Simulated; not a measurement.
# Deformation potentials of SiO2 (Quartz) by GW, part 2 of 3

Does the cheap functional get the change of gap under strain right for SiO2 (Quartz)?

A semilocal functional, HSE06 and G0W0, plane waves, PAW. Known limits of the many-body steps: not at the basis limit; coarse k mesh.

So far. Step 12 (Hydrostatic +1.5 %: G0W0): The gap on the mesh goes from 5.73 eV to 8.65 eV, a correction of +2.93 eV. Between the two edge states, bare exchange in place of the xc potential would open the gap by 10.50 eV, and correlation takes back 7.57 eV. Step 13 (Hydrostatic +1.5 %: HSE06): The gap stands +1.83 eV against PBE.

## (14) Uniaxial along z -1.5 %: relaxing the ions

This step: DFT, PBE, plane waves, PAW; PAW set soft_1.

The cell differs from the one that the last finished run ended in (a 4.990 → 4.916 Å, b 4.990 → 4.916 Å, c 5.490 → 5.328 Å).

input.yaml reads:

```yaml
crystal:
  lattice:
    - [4.9158, 0.0, 0.0]
    - [-2.4579, 4.2572076799, 0.0]
    - [0.0, 0.0, 5.3279635]
  atoms:
    - { symbol: Si, position: [0.5342609529, 0.0, 0.3333333333] }
    - { symbol: Si, position: [0.0, 0.5342609529, 0.6666666667] }
    - { symbol: Si, position: [0.4657390471, 0.4657390471, 0.0] }
    - { symbol: O, position: [0.1356863915, 0.4100496288, 0.8873263079] }
    - { symbol: O, position: [0.5899503712, 0.7256367627, 0.2206596412] }
    - { symbol: O, position: [0.2743632373, 0.8643136085, 0.5539929746] }
    - { symbol: O, position: [0.4100496288, 0.1356863915, 0.1126736921] }
    - { symbol: O, position: [0.7256367627, 0.5899503712, 0.7793403588] }
    - { symbol: O, position: [0.8643136085, 0.2743632373, 0.4460070254] }
kpoints:
  mp_grid: { grid: [6, 6, 4] }
hamiltonian:
  xc: pbe
  pseudopotentials: { kind: paw, paw: { folder: soft_1 } }
scf:
  occupations: { method: fermi_dirac, width: 0.02 }
relax:
  f_tol: 0.01
```

Command:

```
$ dft run input.yaml --threads 4 --pin off --max-ram 138240MiB --backend cuda --events-out ev --progress --plain --runs-dir out --devices 1 --max-vram 26GiB
```

The job ended after 8.2 s (1 × NVIDIA H100 80GB HBM3 (shared by 3 runs) with 4 threads of AMD EPYC 7R13 (Zen 3), shared host; peak memory 0.94 GiB; 4.2 s of CPU time).

Step by step:

| step | energy less that of the first step (eV) | largest force component (eV/Å) |
| --- | --- | --- |
| 1 | 0.0000 | 0.2618 |
| 2 | -0.0060 | 0.1849 |
| 3 | -0.0147 | 0.0357 |
| 4 | -0.0153 | 0.0051 |

Forces are held to the 6 operations that the run works with; a distortion that breaks them can't arise in this run.

The atoms that moved most (Å):

| atom | dx | dy | dz | length |
| --- | --- | --- | --- | --- |
| O8 | -0.017 | 0.004 | -0.019 | 0.026 |
| O4 | -0.017 | -0.004 | 0.019 | 0.026 |
| O5 | 0.012 | -0.012 | 0.019 | 0.026 |
| O9 | 0.012 | 0.012 | -0.019 | 0.026 |
| O7 | 0.005 | -0.016 | -0.019 | 0.026 |
| O6 | 0.005 | 0.016 | 0.019 | 0.026 |
| Si2 | -0.005 | 0.009 | 0.000 | 0.011 |
| Si1 | 0.011 | 0.000 | 0.000 | 0.011 |

## (15) Uniaxial along z -1.5 %: PBE

input.yaml reads:

```yaml
crystal:
  lattice:
    - [4.9158, 0.0, 0.0]
    - [-2.4579, 4.2572076799, 0.0]
    - [0.0, 0.0, 5.3279635]
  atoms:
    - { symbol: Si, position: [0.5364895046, 0.0, 0.3333333333] }
    - { symbol: Si, position: [0.0, 0.5364895046, 0.6666666667] }
    - { symbol: Si, position: [0.4635104954, 0.4635104954, 0.0] }
    - { symbol: O, position: [0.1318186537, 0.4090708234, 0.890985361] }
    - { symbol: O, position: [0.5909291766, 0.7227478303, 0.2243186944] }
    - { symbol: O, position: [0.2772521697, 0.8681813463, 0.5576520277] }
    - { symbol: O, position: [0.4090708234, 0.1318186537, 0.109014639] }
    - { symbol: O, position: [0.7227478303, 0.5909291766, 0.7756813056] }
    - { symbol: O, position: [0.8681813463, 0.2772521697, 0.4423479723] }
kpoints:
  mp_grid: { grid: [6, 6, 4] }
  band_path:
    path:
      - [0.0, 0.0, 0.0]
      - [0.5, 0.0, 0.0]
      - [0.33333333, 0.33333333, 0.0]
      - [0.0, 0.0, 0.5]
      - [0.5, 0.0, 0.5]
      - [0.33333333, 0.33333333, 0.5]
      - [0.0, 0.0, 0.05]
    npoints: 1
hamiltonian:
  xc: pbe
  pseudopotentials: { kind: paw, paw: { folder: soft_1 } }
scf:
  occupations: { method: fermi_dirac, width: 0.02 }
  n_extra_bands: 7
output:
  eigenvalues: true
  forces: true
  stress: true
```

Run time: 8.8 s. Hardware: 1 × NVIDIA H100 80GB HBM3 (shared by 3 runs) with 4 threads; peak memory 0.91 GiB.

This step gave:

| Property | Result |
| --- | --- |
| pressure | 3.116 GPa |
| gap | 5.879 eV |
| valence top at | K |
| conduction bottom at | Γ |
| least direct gap | 6.147 eV |

The gap is indirect, with the least direct gap 0.27 eV higher.

## (16) Uniaxial along z -1.5 %: G0W0

This step: G0W0 on PBE, plane waves, PAW; PAW set soft_1.

input.yaml, the sections that differ from step 15:

```yaml
kpoints:
  mp_grid: { grid: [6, 6, 2] }
scf:
  occupations: { method: fixed }
gw:
  n_empty_bands: 425
  ecut_chi: 140
  qp_bands: [v3, c3]
  qp_kpoints: band_edges
  screening: { model: contour_deformation }
# crystal, hamiltonian: as in step 15
# output: removed
```

It took 25 s on 1 × NVIDIA H100 80GB HBM3 (shared by 3 runs) with 4 threads; peak memory 1.7 GiB; 41 s of CPU time.

Numbers from this step:

| Quantity | Value |
| --- | --- |
| bands summed | 449 |
| RPA ε∞ on this mesh (eigenvalues) | 2.404, 2.404, 2.426 |
| plane waves in the screening matrix | 407 |
| G0W0 gap on the mesh | 8.800 eV |
| k of the valence top | 0.3333, 0.3333, 0 |
| k of the conduction bottom | 0, 0, 0 |
| starting gap on the mesh | 5.879 eV |
| least direct G0W0 gap on the computed points | 9.127 eV |

The gap on the mesh goes from 5.88 eV to 8.80 eV, a correction of +2.92 eV. Between the two edge states, bare exchange in place of the xc potential would open the gap by 10.62 eV, and correlation takes back 7.70 eV.

## (17) Uniaxial along z -1.5 %: HSE06

This step: DFT, HSE06, plane waves, PAW; PAW set soft_1.

Edit input.yaml of step 16 so:

```diff
@@ -17,4 +17,14 @@
   mp_grid: { grid: [6, 6, 2] }
+  band_path:
+    path:
+      - [0.0, 0.0, 0.0]
+      - [0.5, 0.0, 0.0]
+      - [0.33333333, 0.33333333, 0.0]
+      - [0.0, 0.0, 0.5]
+      - [0.5, 0.0, 0.5]
+      - [0.33333333, 0.33333333, 0.5]
+      - [0.0, 0.0, 0.05]
+    npoints: 1
 hamiltonian:
-  xc: pbe
+  xc: hse06
   pseudopotentials: { kind: paw, paw: { folder: soft_1 } }
@@ -22,7 +32,4 @@
   occupations: { method: fixed }
-gw:
-  n_empty_bands: 425
-  ecut_chi: 140
-  qp_bands: [v3, c3]
-  qp_kpoints: band_edges
-  screening: { model: contour_deformation }
+  n_extra_bands: 7
+output:
+  eigenvalues: true
```

The job ended after 28 s (1 × NVIDIA H100 80GB HBM3 (shared by 3 runs) with 4 threads; peak memory 1.4 GiB).

Numbers from this step:

```yaml
gap: 7.734 eV
valence_top_at: K
conduction_bottom_at: Γ
least_direct_gap: 8.011 eV
```

The gap stands +1.85 eV against PBE.

## (18) Biaxial in xy +2.0 %: relaxing the ions

This step: DFT, PBE, plane waves, PAW; PAW set soft_1.

The cell differs from the one that the last finished run ended in (a 4.916 → 5.014 Å, b 4.916 → 5.014 Å, c 5.328 → 5.409 Å).

input.yaml reads:

```yaml
crystal:
  lattice:
    - [5.014116, 0.0, 0.0]
    - [-2.507058, 4.3423518335, 0.0]
    - [0.0, 0.0, 5.4091]
  atoms:
    - { symbol: Si, position: [0.5342609529, 0.0, 0.3333333333] }
    - { symbol: Si, position: [0.0, 0.5342609529, 0.6666666667] }
    - { symbol: Si, position: [0.4657390471, 0.4657390471, 0.0] }
    - { symbol: O, position: [0.1356863915, 0.4100496288, 0.8873263079] }
    - { symbol: O, position: [0.5899503712, 0.7256367627, 0.2206596412] }
    - { symbol: O, position: [0.2743632373, 0.8643136085, 0.5539929746] }
    - { symbol: O, position: [0.4100496288, 0.1356863915, 0.1126736921] }
    - { symbol: O, position: [0.7256367627, 0.5899503712, 0.7793403588] }
    - { symbol: O, position: [0.8643136085, 0.2743632373, 0.4460070254] }
kpoints:
  mp_grid: { grid: [6, 6, 4] }
hamiltonian:
  xc: pbe
  pseudopotentials: { kind: paw, paw: { folder: soft_1 } }
scf:
  occupations: { method: fermi_dirac, width: 0.02 }
relax:
  f_tol: 0.01
output:
  write_density: true
  write_potential: true
  elf: true
  volumetric_format: npy
```

Elapsed: 15 s, on 1 × NVIDIA H100 80GB HBM3 (shared by 3 runs) with 4 threads; peak memory 0.97 GiB.

Relaxation path:

| step | energy less that of the first step (eV) | largest force component (eV/Å) |
| --- | --- | --- |
| 1 | 0.0000 | 0.5302 |
| 2 | -0.0374 | 0.3600 |
| 3 | -0.0780 | 0.3962 |
| 4 | -0.0903 | 0.0205 |
| 5 | -0.0903 | 0.0205 |
| 6 | -0.0905 | 0.0012 |

The run keeps the 6 symmetry operations that it works with, so distortions that break them were not tested.

The atoms that moved most (Å):

| atom | dx | dy | dz | length |
| --- | --- | --- | --- | --- |
| O5 | -0.046 | 0.051 | -0.046 | 0.082 |
| O7 | -0.021 | 0.065 | 0.046 | 0.082 |
| O6 | -0.021 | -0.065 | -0.046 | 0.082 |
| O9 | -0.046 | -0.051 | 0.046 | 0.082 |
| O4 | 0.067 | 0.014 | -0.046 | 0.082 |
| O8 | 0.067 | -0.014 | 0.046 | 0.082 |
| Si1 | -0.033 | 0.000 | 0.000 | 0.033 |
| Si2 | 0.017 | -0.029 | 0.000 | 0.033 |

## (19) Biaxial in xy +2.0 %: PBE

input.yaml reads:

```yaml
crystal:
  lattice:
    - [5.014116, 0.0, 0.0]
    - [-2.507058, 4.3423518335, 0.0]
    - [0.0, 0.0, 5.4091]
  atoms:
    - { symbol: Si, position: [0.5276085153, 0.0, 0.3333333333] }
    - { symbol: Si, position: [0.0, 0.5276085153, 0.6666666667] }
    - { symbol: Si, position: [0.4723914847, 0.4723914847, 0.0] }
    - { symbol: O, position: [0.1507488057, 0.4133765561, 0.8788894789] }
    - { symbol: O, position: [0.5866234439, 0.7373722496, 0.2122228123] }
    - { symbol: O, position: [0.2626277504, 0.8492511943, 0.5455561456] }
    - { symbol: O, position: [0.4133765561, 0.1507488057, 0.1211105211] }
    - { symbol: O, position: [0.7373722496, 0.5866234439, 0.7877771877] }
    - { symbol: O, position: [0.8492511943, 0.2626277504, 0.4544438544] }
kpoints:
  mp_grid: { grid: [6, 6, 4] }
  band_path:
    path:
      - [0.0, 0.0, 0.0]
      - [0.5, 0.0, 0.0]
      - [0.33333333, 0.33333333, 0.0]
      - [0.0, 0.0, 0.5]
      - [0.5, 0.0, 0.5]
      - [0.33333333, 0.33333333, 0.5]
      - [0.0, 0.0, 0.05]
    npoints: 1
hamiltonian:
  xc: pbe
  pseudopotentials: { kind: paw, paw: { folder: soft_1 } }
scf:
  occupations: { method: fermi_dirac, width: 0.02 }
  n_extra_bands: 7
output:
  eigenvalues: true
  forces: true
  stress: true
  write_density: true
  write_potential: true
  elf: true
  volumetric_format: npy
```

Run time: 10 s. Hardware: 1 × NVIDIA H100 80GB HBM3 (shared by 3 runs) with 4 threads; peak memory 0.91 GiB; 4.3 s of CPU time.

Numbers from this step:

- pressure: 0.8036 GPa
- gap: 5.729 eV
- valence top at: K
- conduction bottom at: Γ
- least direct gap: 6.029 eV

The gap is indirect, with the least direct gap 0.30 eV higher.

## (20) Biaxial in xy +2.0 %: G0W0

This step: G0W0 on PBE, plane waves, PAW; PAW set soft_1.

input.yaml, the sections that differ from step 19:

```yaml
kpoints:
  mp_grid: { grid: [6, 6, 2] }
scf:
  occupations: { method: fixed }
gw:
  n_empty_bands: 425
  ecut_chi: 140
  qp_bands: [v3, c3]
  qp_kpoints: band_edges
  screening: { model: contour_deformation }
# crystal, hamiltonian: as in step 19
# output: removed
```

It took 24 s on 1 × NVIDIA H100 80GB HBM3 (shared by 3 runs) with 4 threads; peak memory 1.8 GiB; 29 s of CPU time.

Numbers from this step:

- bands summed: 449
- RPA ε∞ on this mesh (eigenvalues): 2.340, 2.340, 2.354
- plane waves in the screening matrix: 443
- G0W0 gap on the mesh: 8.655 eV
- k of the valence top: 0.3333, 0.3333, 0
- k of the conduction bottom: 0, 0, 0
- starting gap on the mesh: 5.729 eV
- least direct G0W0 gap on the computed points: 9.041 eV

The gap on the mesh goes from 5.73 eV to 8.66 eV, a correction of +2.93 eV. Between the two edge states, bare exchange in place of the xc potential would open the gap by 10.51 eV, and correlation takes back 7.58 eV.

## (21) Biaxial in xy +2.0 %: HSE06

This step: DFT, HSE06, plane waves, PAW; PAW set soft_1.

Edit input.yaml of step 20 so:

```diff
@@ -17,4 +17,14 @@
   mp_grid: { grid: [6, 6, 2] }
+  band_path:
+    path:
+      - [0.0, 0.0, 0.0]
+      - [0.5, 0.0, 0.0]
+      - [0.33333333, 0.33333333, 0.0]
+      - [0.0, 0.0, 0.5]
+      - [0.5, 0.0, 0.5]
+      - [0.33333333, 0.33333333, 0.5]
+      - [0.0, 0.0, 0.05]
+    npoints: 1
 hamiltonian:
-  xc: pbe
+  xc: hse06
   pseudopotentials: { kind: paw, paw: { folder: soft_1 } }
@@ -22,7 +32,4 @@
   occupations: { method: fixed }
-gw:
-  n_empty_bands: 425
-  ecut_chi: 140
-  qp_bands: [v3, c3]
-  qp_kpoints: band_edges
-  screening: { model: contour_deformation }
+  n_extra_bands: 7
+output:
+  eigenvalues: true
```

Wall time 21 s (1 × NVIDIA H100 80GB HBM3 (shared by 3 runs) with 4 threads); peak memory 1.4 GiB.

Numbers from this step:

```
gap                  : 7.562 eV
valence top at       : K
conduction bottom at : Γ
least direct gap     : 7.870 eV
```

The gap stands +1.83 eV against PBE.

## (22) Uniaxial along x +2.0 %: relaxing the ions

This step: DFT, PBE, plane waves, PAW; PAW set soft_1.

The cell differs from the one that the last finished run ended in (b 5.014 → 4.941 Å, γ 120.0 → 120.5°).

input.yaml reads:

```yaml
crystal:
  lattice:
    - [5.014116, 0.0, 0.0]
    - [-2.507058, 4.2572076799, 0.0]
    - [0.0, 0.0, 5.4091]
  atoms:
    - { symbol: Si, position: [0.5342609529, 0.0, 0.3333333333] }
    - { symbol: Si, position: [0.0, 0.5342609529, 0.6666666667] }
    - { symbol: Si, position: [0.4657390471, 0.4657390471, 0.0] }
    - { symbol: O, position: [0.1356863915, 0.4100496288, 0.8873263079] }
    - { symbol: O, position: [0.5899503712, 0.7256367627, 0.2206596412] }
    - { symbol: O, position: [0.2743632373, 0.8643136085, 0.5539929746] }
    - { symbol: O, position: [0.4100496288, 0.1356863915, 0.1126736921] }
    - { symbol: O, position: [0.7256367627, 0.5899503712, 0.7793403588] }
    - { symbol: O, position: [0.8643136085, 0.2743632373, 0.4460070254] }
kpoints:
  mp_grid: { grid: [6, 6, 4] }
hamiltonian:
  xc: pbe
  pseudopotentials: { kind: paw, paw: { folder: soft_1 } }
scf:
  occupations: { method: fermi_dirac, width: 0.02 }
relax:
  f_tol: 0.01
output:
  write_density: true
  write_potential: true
  elf: true
  volumetric_format: npy
```

The job ended after 13 s (1 × NVIDIA H100 80GB HBM3 (shared by 3 runs) with 4 threads; peak memory 1 GiB).

Relaxation path:

| step | energy less that of the first step (eV) | largest force component (eV/Å) |
| --- | --- | --- |
| 1 | 0.0000 | 0.4806 |
| 2 | -0.0153 | 0.3041 |
| 3 | -0.0347 | 0.0269 |
| 4 | -0.0349 | 0.0031 |

Forces are held to the 2 operations that the run works with; a distortion that breaks them can't arise in this run.

The atoms that moved most (Å):

| atom | dx | dy | dz | length |
| --- | --- | --- | --- | --- |
| O4 | 0.058 | -0.003 | -0.049 | 0.076 |
| O8 | 0.058 | 0.003 | 0.049 | 0.076 |
| O9 | -0.043 | -0.006 | 0.008 | 0.044 |
| O5 | -0.043 | 0.006 | -0.008 | 0.044 |
| Si1 | -0.027 | 0.000 | 0.000 | 0.027 |
| O6 | -0.013 | -0.007 | -0.008 | 0.017 |
| O7 | -0.013 | 0.007 | 0.008 | 0.017 |
| Si2 | 0.011 | -0.007 | 0.006 | 0.014 |

(Part 2 of 3 ends here.)

[Paths, hosts, dates, memory and timing lines, banners, echoed tables and standing remarks are left out of the program output.]

[Logs are printed without paths, hosts, clocks, repeated set-up lines and the standing remarks that a program may print on its own settings, such as how far it seeks lower states.]

[Runs of the session that timed out or met a known fault of the program may be left out.]

[Cells called generated may have been cut or substituted from an entry of the Crystallography Open Database or the Materials Project.]

[Hosts, paths, dates, database ids (printed as entryN), source tags and the programs' standing remarks are cut or masked in the printed files.]
